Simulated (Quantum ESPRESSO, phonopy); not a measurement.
# Grüneisen parameter of the lowest zone-centre optical mode of SrCl₂, and two laws for its frequency in an expanded cell

Strontium chloride has the fluorite structure. When the crystal expands on heating, its lattice vibrations soften; when it is squeezed, they stiffen. Anyone who reads strain or pressure from a spectral line, or builds a thermal expansion from phonons, needs a law that carries a frequency from a few volumes to another. Here two laws are fitted to the lowest optical mode at five volumes and tested at a sixth, $1.05\,V_0$, kept out of the fit.

## Two laws for one mode

The mode Grüneisen parameter is defined by

$$\gamma=-\frac{d\ln\omega}{d\ln V}.$$

If $\gamma$ is constant, integration gives the power law

$$\omega=\omega_0\left(\frac{V}{V_0}\right)^{-\gamma}.$$

With $X=100\ln(V/V_0)$ and $Y=100\ln(\omega/\omega_0)$ this is a straight line of slope $-\gamma$.

The rival law starts from $\omega^2$, which is a force constant over a mass. For a polar mode the force constant is a short-range restoring term less a long-range electrostatic term. If the first falls linearly with volume and the second hardly changes, we obtain Cochran's form,

$$\omega^2=\omega_0^2\left[1-2\gamma_0\left(\frac{V}{V_0}-1\right)\right],$$

where $\gamma_0$ is the value of $\gamma$ at $V_0$. The frequency vanishes at $V/V_0=1+1/(2\gamma_0)$.

The laws share a slope at $V_0$ and part in the next order. With $x=\ln(V/V_0)$,

$$\ln\frac{\omega}{\omega_0}=-\gamma_0x-\frac12\,\frac{d\gamma}{d\ln V}\,x^2+\dots$$

The power law has $d\gamma/d\ln V=0$; differentiating Cochran's form gives $d\gamma/d\ln V=\gamma_0(1+2\gamma_0)$. A real mode can be placed between or beyond the two by this curvature.

## The computed frequencies

The frequencies are harmonic ones for the static lattice, computed with the PBE functional, and $V_0$ is the volume of zero static pressure at that level. Starting structures of one or more of the runs came from the Crystallography Open Database.

| quantity | symbol | value | unit | origin |
| --- | --- | --- | --- | --- |
| withheld volume over V₀ | $v^*$ | 1.05 | – | setting of the series |
| frequency at V₀ | $\omega_0$ | 125.90 | cm⁻¹ | computed [1] |
| frequency at 0.97 V₀ (first fitted row) | $\omega_a$ | 137.05 | cm⁻¹ | computed [1] |
| frequency at 1.03 V₀ (last fitted row) | $\omega_b$ | 115.02 | cm⁻¹ | computed [1] |

[1] Computed: Quantum ESPRESSO runs, post-processed by phonopy 4.10.0, DFT PBE, scalar-relativistic, plane waves, GBRV ultrasoft pseudopotentials.

The macroscopic field is left out at the zone centre, so a polar mode appears at its transverse frequency. In fluorite halides the polar triplet normally lies below the Raman-active one, and we take the lowest mode to be polar on that ground. Modes are followed by their rank in frequency; the curve is smooth, with no sign of a crossing.

## Fitting the power law

In the next table $u=X-\bar X$ and $w=Y-\bar Y$. The sums of the last two columns are $S_{xx}$ and $S_{xy}$.

Fitted rows; u = X less its mean, w = Y less its mean; the sums of the last two columns are S_xx and S_xy (computed: Quantum ESPRESSO runs, post-processed by phonopy 4.10.0, DFT PBE, scalar-relativistic, plane waves, GBRV ultrasoft pseudopotentials):

| V/V₀ | ω (cm⁻¹) | P (GPa) | X | Y | u | w | u² | u·w |
| --- | --- | --- | --- | --- | --- | --- | --- | --- |
| 0.97 | 137.05 | 1.10 | −3.046 | 8.486 | −3.0236 | 8.6256 | 9.142 | −26.080 |
| 0.985 | 131.47 | 0.53 | −1.511 | 4.329 | −1.4886 | 4.4686 | 2.216 | −6.652 |
| 1 | 125.90 | 0.00 | 0.000 | 0.000 | 0.0224 | 0.1396 | 0.001 | 0.003 |
| 1.015 | 120.39 | −0.48 | 1.489 | −4.475 | 1.5114 | −4.3354 | 2.284 | −6.553 |
| 1.03 | 115.02 | −0.93 | 2.956 | −9.038 | 2.9784 | −8.8984 | 8.871 | −26.503 |
| sum |  |  | −0.112 | −0.698 |  |  | 22.514 | −65.785 |
| mean |  |  | −0.0224 | −0.1396 |  |  |  |  |

The least-squares slope is

$$-\gamma=\frac{S_{xy}}{S_{xx}}=\frac{-65.785}{22.514}=-2.922,$$

so $\gamma=2.92$. The intercept is

$$a=\bar Y-(-\gamma)\bar X=-0.1396-(-2.922)(-0.0224)=-0.2051.$$

Residuals of the line, Y less (intercept + slope × X) (arithmetic):

| X | Y | line | residual |
| --- | --- | --- | --- |
| −3.046 | 8.486 | 8.6953 | −0.2093 |
| −1.511 | 4.329 | 4.2100 | 0.1190 |
| 0.000 | 0.000 | −0.2051 | 0.2051 |
| 1.489 | −4.475 | −4.5560 | 0.0810 |
| 2.956 | −9.038 | −8.8425 | −0.1955 |

Both end rows lie below the line and the three middle rows above it. This is curvature, not noise: $\gamma$ grows with volume, and 2.92 is an average over the fitted range. Squaring the residuals, adding them, dividing by $n-2=3$ and taking the root gives a scatter $s=0.22$, in per cent of $\omega$.

## Predicting the withheld volume

At $v^*=1.05$,

$$X^*=100\ln 1.05=4.879.$$

The power law gives

$$\omega^*_{\rm pow}=125.90\,\exp\left(\frac{-0.2051-2.922\times4.879}{100}\right)=125.90\,e^{-0.1446}=108.95\ \text{cm}^{-1}.$$

A change of 0.1 in $\gamma$ would move this by about half a per cent. The standard error of prediction is

$$\sigma_{\rm pred}=s\sqrt{1+\frac1n+\frac{(X^*-\bar X)^2}{S_{xx}}}=0.22\sqrt{1+\frac15+\frac{4.901^2}{22.514}}=0.33,$$

again in per cent of $\omega$.

For the soft-mode law we draw the line of $\omega^2$ through the first and last fitted rows:

$$c=\frac{115.02^2-137.05^2}{1.03-0.97}=\frac{-5553}{0.06}=-92550\ \text{cm}^{-2}.$$

Continued to the withheld volume, it gives

$$\omega^*_{\rm soft}=\sqrt{115.02^2-92550\,(1.05-1.03)}=\sqrt{115.02^2-1851}=106.67\ \text{cm}^{-1}.$$

The same line reaches zero at

$$v_c=1.03+\frac{115.02^2}{92550}=1.17.$$

This far extrapolation measures how fast the force constant falls; it does not predict an instability.

## The pressure coefficient

With $B_0=-dP/d\ln V$, the chain rule gives $d\omega/dP=\gamma\omega_0/B_0$. From the pressures at $0.985\,V_0$ and $1.015\,V_0$,

$$B_0=-\frac{-0.48-0.53}{\ln(1.015/0.985)}=33.7\ \text{GPa},$$

$$\frac{d\omega}{dP}=\frac{2.92\times125.90}{33.7}=10.9\ \text{cm}^{-1}/\text{GPa}.$$

As a check, the frequencies of those two rows differ by about 11 cm⁻¹ over a pressure difference of about 1.0 GPa, which again gives about 11 cm⁻¹/GPa.

## Which law does better

| quantity | this estimate | held against | unit | estimate less reference |
| --- | --- | --- | --- | --- |
| frequency at 1.05 V₀, power law | 108.95 | 107.96 (a) | cm⁻¹ | +0.99 (+0.9 %) |
| the same, soft-mode law | 106.67 | 107.96 (a) | cm⁻¹ | −1.3 (−1.2 %) |

(a) Full calculation of the withheld volume, by Quantum ESPRESSO runs, post-processed by phonopy 4.10.0, DFT PBE, scalar-relativistic, plane waves, GBRV ultrasoft pseudopotentials.

The power law predicts the withheld frequency better, but narrowly: it is 0.9 % too high, where the soft-mode law is 1.2 % too low. The reference is a full calculation at the same level as the fitted rows, so the test concerns the form of the laws and not the accuracy of PBE.

The two laws were not fitted alike. The soft-mode line passes exactly through the last fitted row, while the power-law line passes about 0.2 % above it. Equal treatment would not reverse the order. Starting the power law from the last row would lower its prediction and reduce its miss. A least-squares line for $\omega^2$ would lie below the chord, because the computed $\omega^2$ bends upward, and its prediction would be lower still.

The power law's miss is more than twice $\sigma_{\rm pred}$. Since the scatter is mostly misfit, that ratio is a guide without a confidence level, but it agrees with the residuals: the neglected growth of $\gamma$ makes the prediction too high.

The fitted rows also show where the mode lies between the laws. Over four equal steps of volume the frequency drops by roughly 5.6, 5.6, 5.5 and 5.4 cm⁻¹, so $\omega$ itself is nearly linear in $V$. For $\omega=\omega_0[1-\gamma_0(v-1)]$, with $v=V/V_0$,

$$\gamma=\frac{\gamma_0v}{1-\gamma_0(v-1)},\qquad \left.\frac{d\gamma}{d\ln V}\right|_{v=1}=\gamma_0(1+\gamma_0).$$

This is roughly 11, against zero for the power law and roughly 20 for Cochran's form. The slowly shrinking drops put the computed mode somewhat below 11.

A physical reason can be argued. Overlap repulsion decays roughly exponentially with distance, so the short-range term flattens as the cell expands instead of falling on a straight line. This bends $\omega^2$ upward and makes Cochran's form too low. The subtracted electrostatic term follows the dipole density, as $1/V$ at fixed charges, and bends $\omega^2$ the other way; the sign of the miss indicates that the short-range effect is the stronger. The power law fails because the subtracted term does not shrink in step with the repulsion, so the remaining force constant falls at a growing relative rate.

For the real crystal, PBE tends to give too large a cell and too low frequencies and stiffnesses. A low $B_0$ raises the pressure coefficient and a low $\omega_0$ lowers it, so their errors partly offset each other.

## Range of validity

A constant $\gamma$ serves for volume changes of a few per cent about $V_0$. For larger expansions the variation of $\gamma$ must be kept, and neither law is secure beyond the computed volumes. Under strong compression, fluorite-type halides transform to denser structures, whose modes need a new calculation.

On heating, the formula covers only the shift caused by expansion. Phonon–phonon coupling adds a shift at fixed volume, which grows with temperature. Before SrCl₂ melts, its chloride ions become mobile and disordered; there the harmonic mode gives way to strongly damped motion, which calls for molecular dynamics. The longitudinal partner of a polar mode feels the macroscopic field and has its own Grüneisen parameter.

Wall times in the study that this comes from, which may hold more runs than are used here (Quantum ESPRESSO's pw.x, PBE, SrCl2, 3 atoms, cutoff 40 Ry), all on 8 MPI ranks of Arm Neoverse V2, shared host:

| run | k-mesh | runs | wall time |
| --- | --- | --- | --- |
| cell relaxation | 6×6×6 | 1 | 17 s |
| SCF | 8×8×8 | 6 | 6.2 to 7.8 s each |

[This study's Quantum ESPRESSO runs used version 7.5.]
